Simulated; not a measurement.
# Bi_Si (+1) in a 72-atom cell of SiO2 (P3_121), part 2 of 2

How does the lattice of SiO2 (P3_121) respond to Bi_Si at charge +1, and which states lie at the filling edge? The model is a cell of 72 host atoms with 1 Si taken out and 1 Bi put in.

Plane-wave PAW DFT, r2SCAN; relaxation and single points of a defect supercell at fixed charge in a uniform background.

So far: Starting point; Geometry, r2SCAN.

## 3. Single point on the relaxed structure

Level of this step: plane-wave PAW DFT, r2SCAN; single point of a charged defect supercell on the structure relaxed with r2SCAN; PAW set soft_1.

Defect states can disperse in a cell of this size, so the energy is taken again at a 2×2×2 shifted mesh, on the relaxed structure. This run also reports how far each state near the gap is spread.

The sampling is now a 2×2×2 shifted mesh.

qp1.point/input.yaml

```yaml
crystal:
  checkpoint: "../qp1.relax.run"
  host: checkpoint
total_charge: 1
basis:
  ecutwfc: 500
  xc_grid: 2
hamiltonian:
  xc: r2scan
  pseudopotentials: { kind: paw, paw: { folder: soft_1 } }
kpoints:
  mp_grid: { grid: [2, 2, 2], shift: [0.5, 0.5, 0.5] }
scf:
  occupations: { method: fermi_dirac, width: 0.01 }
  max_iter: 60
output:
  forces: true
  eigenvalues: true
  charged_corrections:
    epsilon: [2.49, 2.49, 2.52]
    static_epsilon: [4.64, 4.64, 4.86]
    defect_position: [0.265514, 0.265514, 0.5]
  eigenstates: { localisation: true }
  populations: true
  band_densities: [{ bands: [v1, v1] }, { bands: [c1, c1] }]
  write_density: true
  write_potential: true
  volumetric_format: npy
  elf: true
checkpoint:
  read: "../qp1.relax.run"
  write: "../qp1.point.run"
  compress: false
  write_wavefunctions: false
  write_every: 100000
```

Started as:

```console
$ dft run input.yaml --threads 4 --pin off --max-ram 15073MiB --backend cpu --events-out ev --progress --plain --runs-dir out
```

Numbers of over 12 decimals in the logs are rounded to 6 here.

Output:

```text
[...]
crystal.checkpoint: the structure is that of <dir>, a `relax` run, at its step 7: its result, under r2scan at a charge of 1 e; 72 atoms read, 0 with a starting moment; crystal.structure_sha256 for this input is
[...]
Crystal: 72 atoms, lattice volume = 908.797 Å³
Basis set: ecut = 500 eV, 23025 PW (Γ), exchange–correlation on 144×144×160 points (8 copies of the dense FFT grid, shifted against one another)
Bands: 269, of which v1, the nominal top of the filled ones, is band 197 counted from 1 (196 counted from 0)
Symmetry: 1 space group operations
[...]
k-points: 4 of 8 (time reversal used)
[...]
Stability of the state it starts from, as read at its close in the unpolarized treatment: not read negative (Ritz values of 1 − χ₀K, real part plus size of imaginary part, from 0.94 to 1.1, by its mixing steps under no symmetry)
[...]
SCF iter   5: F=-54492.442283 eV  HF=-54492.442283 eV  |F-HF|=5.46e-9  |Δ(HF+E_count)|=   7.51e-8  Δρ=2.53e-6  dr2=5.08e-8  dr2_τ=3.51e-9  ethr=2.54e-11  ⟨swp⟩=12.8  Hψ=8612  notcnv=0
SCF 1 converged in 5 iterations: F = -54492.442283 eV  dr2 = 5.08e-8
[...]
SCF converged after 5 iterations
Free energy (F): -54492.442283 eV
[...]
Internal energy: -54492.442283 eV  (E = F + TS)
E sigma→0 (E₀):  -54492.442283 eV
Fermi energy:    3.288766 eV
[...]
--- Forces (eV/Å), atoms counted from 1 ---
  atom   1  Si     0.00238944    -0.00024120     0.00483939
  atom   2  Si    -0.00219426    -0.00305637    -0.00281039
  [... 1 atom left out ...]
  atom   4  O      0.00742923     0.00438822     0.00597781
  [... 4 atoms left out ...]
  atom   9  O      0.00140106     0.00062906    -0.00237935
  atom  10  Bi    -0.00663160    -0.02214401    -0.00315752
  [... 1 atom left out ...]
  atom  12  Si    -0.00997919     0.00385789     0.00101709
  [... 1 atom left out ...]
  atom  14  O     -0.00250009     0.00352703    -0.00387922
  [... 1 atom left out ...]
  atom  16  O      0.00210491     0.00803761    -0.00074719
  [... 13 atoms left out ...]
  atom  30  Si    -0.00661403    -0.00657738     0.00861084
  [... 7 atoms left out ...]
  atom  38  Si     0.00063304    -0.00390036    -0.00306025
  [... 6 atoms left out ...]
  atom  45  O     -0.00331983    -0.00167427     0.00425969
  [... 27 atoms left out ...]
  max |Σ_I F_I| component: 1.67e-3 eV/Å
[...]
F Makov-Payne    = n/a  (the rows are of the electrons' constant alone; dft place-levels tells what screens the charge)
[...]
--- Band table (eV) ---
[...]
[... further k-points left out ...]
--- Löwdin populations: 72 sites ---
  site symbol       q [e]
     0     Si      2.1922
     1     Si      2.2172
  [... 1 atom left out ...]
     3      O      6.7346
  [... 4 atoms left out ...]
     8      O      6.7356
     9     Bi     12.7547
  [... 1 atom left out ...]
    11     Si      2.2171
  [... 1 atom left out ...]
    13      O      6.7355
  [... 1 atom left out ...]
    15      O      6.7347
  [... 13 atoms left out ...]
    29     Si      2.2149
  [... 7 atoms left out ...]
    37     Si      2.2149
  [... 6 atoms left out ...]
    44      O      6.7906
  [... 27 atoms left out ...]
  spilling = 0.013138 (of n_electrons = 394.000000)
--- Band densities, each state counted as filled ---
  window                                       electrons  max residual (eV)  cut levels
  bands: [v1, v1]                               2.000000             1.9e-9           0
  bands: [c1, c1]                               2.000000             3.0e-4           0
```

It took 1.9 min on 4 threads of Arm Neoverse V2, shared host; peak memory 5.6 GiB; 7.7 min of CPU time.

The column dr2 measures how far the density is from self-consistency, as an energy; F and HF (Harris–Foulkes) agree once it is small.

Under r2SCAN at a 2×2×2 shifted mesh the largest force component on this structure is 0.02 eV/Å.

From eigenstates.tsv, first k-point; energies on the run's zero. The participation number counts the atoms that a state is spread over, of 72; bands count from 0.

```csv
spin,band,energy (eV),occupation,participation,largest share on,share
both,191,2.216,2.00,30.7,O72,0.08
both,192,2.267,2.00,29.4,O23,0.08
both,193,2.292,2.00,30.2,O41,0.08
both,194,2.331,2.00,27.7,O53,0.07
both,195,2.356,2.00,33.9,O67,0.05
both,196,2.372,2.00,27.9,O63,0.08
both,197,4.202,0.00,6.1,Bi10,0.27
both,198,9.379,0.00,6.5,Bi10,0.33
both,199,9.610,0.00,12.6,Bi10,0.22
both,200,9.693,0.00,9.5,Bi10,0.26
both,201,10.202,0.00,24.0,Bi10,0.16
```

Under r2SCAN at the first k-point of a 2×2×2 shifted mesh, the highest filled state is spread over 28 of 72 atoms, and the lowest empty one, 1.83 eV above it, is spread over 6 of 72 atoms.

Valence electrons by atom (Löwdin), nearest atoms first, with the excess over far atoms of the same element, which can also hold differences between inequivalent host sites (the log counts sites from 0):

```csv
atom,distance from the centre (Å),electrons,excess
Bi10,0.12,12.755,-
O16,1.91,6.735,-0.051
O4,1.91,6.735,-0.051
O14,2.04,6.736,-0.050
O9,2.04,6.736,-0.050
Si2,3.18,2.217,0.024
Si12,3.18,2.217,0.024
Si30,3.31,2.215,0.021
```

Smooth density of the highest filled band in the ac plane at fractional y = 0.266, through the centre, with atoms of Si and O and Bi within 0.45 Å of it.

Ten steps, logarithmic in the rise over the least value, from '_' (0.000 Å⁻³) to '@' (0.050 Å⁻³), each cell a mean:
```
==....--==--::____..==%%@@##--__..::--::..__..--==##%%##
::..--**##++::____::==##%%**::__::++****==::::++%%@@@@**
__..--++**++--..__::==++==..__..--**@@@@##==..==**%%**--
____....::==--..____::::::..__..--**%%@@##==__..------::
________..::..________________....::==++==::____________
____________________________..----..__....______________
......__________________..__--++++--..__________________
......____________________..::====::..____......________
____________________________........____..::::::..______
__________________________________________..::::..______
____________________________________________....________
__________________________..______________________......
______________________..::--..__________________..--==--
________________________..::..______......______..====::
________....______________________..==++==::______....__
________......____________________::==++==::____________
____________________________________..::::..____________
..::..________________________....______________________
::--::..__________________..::--::..__________________..
::::..________..________..::----::..______......______..
....________....__________........________..::....______
__________________________________________......________
..____________________..::..______________________..::..
::______....________--++++==::______....________..==++==
```
Columns run along a (9.8 Å), rows up along c (10.8 Å). Atoms in or near the plane, at fractional coordinates: Si at (0.27, 0.00), Si at (0.99, 0.32), O at (0.48, 0.45), Bi at (0.28, 0.50), Si at (0.00, 0.83), O at (0.14, 0.89), O at (0.43, 0.94), Si at (0.77, 0.00), Si at (0.52, 0.32), O at (0.94, 0.44), Si at (0.78, 0.50), Si at (0.50, 0.83), O at (0.93, 0.94).

Smooth density of the lowest empty band in the ac plane at fractional y = 0.266, through the centre, with atoms of Si and O and Bi within 0.45 Å of it.

Values in units of 1e-2 Å⁻³, 13 rows by 16 columns, each cell a mean:
```
 0.0  0.0  0.1  0.0  0.0  0.0  0.0  0.0  0.0  0.0  0.0  0.0  0.0  0.0  0.0  0.0
 0.0  0.0  0.0  0.0  0.0  0.0  0.0  0.0  0.0  0.0  0.0  0.0  0.0  0.0  0.0  0.0
 0.0  0.0  0.0  0.0  0.0  0.0  0.0  0.0  0.0  0.0  0.0  0.0  0.0  0.0  0.0  0.0
 0.0  0.0  0.0  0.0  0.0  0.0  0.0  0.0  0.0  0.0  0.0  0.0  0.0  0.0  0.0  0.0
 0.0  0.1  0.2  0.3  0.4  0.7  0.3  0.0  0.0  0.0  0.0  0.0  0.0  0.0  0.0  0.0
 0.0  0.5  3.5  8.1  5.5  8.0  2.0  0.1  0.0  0.0  0.0  0.0  0.0  0.0  0.0  0.0
 0.0  0.5  4.8  8.5 -1.6  4.1  5.0  8.2  1.6  0.5  0.0  0.1  0.0  0.0  0.0  0.1
 0.0  0.2  2.4  2.0  5.0  3.3  6.9  9.3  5.5  1.2  0.6  0.4  0.0  0.0  0.1  0.1
 0.0  0.2  1.7  1.6  0.2  0.2  0.1  0.1  0.8  0.2  0.3  0.1  0.1  0.0  0.0  0.0
 0.0  0.2  0.2  0.0  0.0  0.0  0.0  0.0  0.0  0.0  0.0  0.0  0.0  0.0  0.0  0.0
 0.0  0.0  0.0  0.0  0.0  0.0  0.0  0.0  0.0  0.0  0.0  0.0  0.0  0.0  0.0  0.0
 0.0  0.0  0.0  0.0  0.0  0.0  0.0  0.0  0.0  0.0  0.0  0.0  0.0  0.0  0.0  0.0
 0.0  0.0  0.0  0.0  0.0  0.0  0.0  0.0  0.0  0.0  0.0  0.0  0.0  0.0  0.0  0.0
```
Columns run along a (9.8 Å), rows up along c (10.8 Å). Atoms in or near the plane, at fractional coordinates: Si at (0.27, 0.00), Si at (0.99, 0.32), O at (0.48, 0.45), Bi at (0.28, 0.50), Si at (0.00, 0.83), O at (0.14, 0.89), O at (0.43, 0.94), Si at (0.77, 0.00), Si at (0.52, 0.32), O at (0.94, 0.44), Si at (0.78, 0.50), Si at (0.50, 0.83), O at (0.93, 0.94).

ELF in the ac plane at fractional y = 0.266, through the centre, with atoms of Si and O and Bi within 0.45 Å of it. It is the smooth field of the valence electrons, not physical close to the nuclei.

Ten even steps from '_' (0.01) to '@' (0.83), each cell a mean:
```
**..::++##%%++::::%%@@@@@@@@**....==**##==::::%%@@%%@@@@
**::++%%@@@@@@++::%%@@##%%@@**::==%%@@@@@@==::%%@@####@@
==::##@@@@@@@@++..==%%@@@@@@==::##@@@@@@@@++..++%%@@@@@@
::::++%%@@@@%%==__..==****==::..++%%@@@@%%==__..==****==
--::::--++++==..______....::----::--++**++::______......
####++::________________::**%%%%**::__..____________..==
##%%**--______....______--##@@@@%%==________________::++
####++..____::----..____--##%%%%##--______....______..==
----::____..::----::____..--++++--______..::--::______..
__________..::------..__________________..::----..______
..______::==--::::----..::--::________....::::....::----
##::____--==::__..::--==%%@@%%==____......::::::##%%@@@@
%%--__..::--::....::--##@@@@@@**....--++==::::**@@@@%%@@
%%--..--++==--------==%%%%%%@@**::==##@@@@##::**@@%%**@@
**::==##%%%%**--::..--**@@@@%%==--##@@@@@@%%::::**@@@@@@
::..++%%@@@@%%==..__..--==++--..::##@@@@@@##::__::++**==
::::--++##%%##==________....::--::--++####++..____......
####==....::..__________..==##%%##--......________..::++
%%%%**::________________::++%%@@%%++..______________--##
%%##++::______::::..____..++%%%%##==______....______::**
====::______..--====..____::++++--..____..::--::______::
__________..::==++==..________________..::--==::..______
__________....::--::..::::..__________....::::....::--::
==____..::::..::::--##%%%%##--______......::::--##%%%%%%
```
Columns run along a (9.8 Å), rows up along c (10.8 Å). Atoms in or near the plane, at fractional coordinates: Si at (0.27, 0.00), Si at (0.99, 0.32), O at (0.48, 0.45), Bi at (0.28, 0.50), Si at (0.00, 0.83), O at (0.14, 0.89), O at (0.43, 0.94), Si at (0.77, 0.00), Si at (0.52, 0.32), O at (0.94, 0.44), Si at (0.78, 0.50), Si at (0.50, 0.83), O at (0.93, 0.94).

## 4. Summary of results

| Property | Result |
| --- | --- |
| charge | +1 |
| total moment | none, the run has no spin polarisation |
| energy gained in the first finished relaxation of this state as set up | 15.93 eV, from the randomly displaced start |
| largest displacement from the ideal sites | 0.48 Å |
| neighbours of Bi10 | O 1.97, O 1.97, O 1.98, O 1.98, Si 3.24, Si 3.24, Si 3.27, Si 3.27 Å |
| move of Bi10 off its site | 0.11 Å |
| highest filled state at the first k-point | spread over 28 of 72 atoms |
| lowest empty state at the first k-point | 1.83 eV above it, spread over 6 of 72 atoms |

What this shows: At charge +1 the cell relaxes by 15.93 eV from its start (a figure that depends in part on that start) in its first finished relaxation; after the last one (r2SCAN) atoms stand up to 0.48 Å from the ideal sites; at the first k-point the highest filled state is spread over 28 of 72 atoms and the lowest empty one lies 1.83 eV above it. The energy fell by 15.927 eV from the randomly displaced start; against the sites as typed, O9 ends farthest off, by 0.48 Å, once the mean shift is taken out. Keep in mind: r2SCAN makes the gap too small and tends to spread out bound carriers; spin–orbit coupling, which can matter with heavy atoms, is left out.

[Logs are printed without paths, hosts, clocks, repeated set-up lines and the standing remarks that a program may print on its own settings, such as how far it seeks lower states.]

[Hosts, paths, dates, database ids (printed as entryN), source tags and the programs' standing remarks are cut or masked in the printed files.]

[A defect's name tells the site on which it was built; relaxed atoms can leave that site.]

[For some hosts the program warned that the k-mesh of the response run may be too coarse for force constants and the static dielectric constant; such warnings are not shown here.]
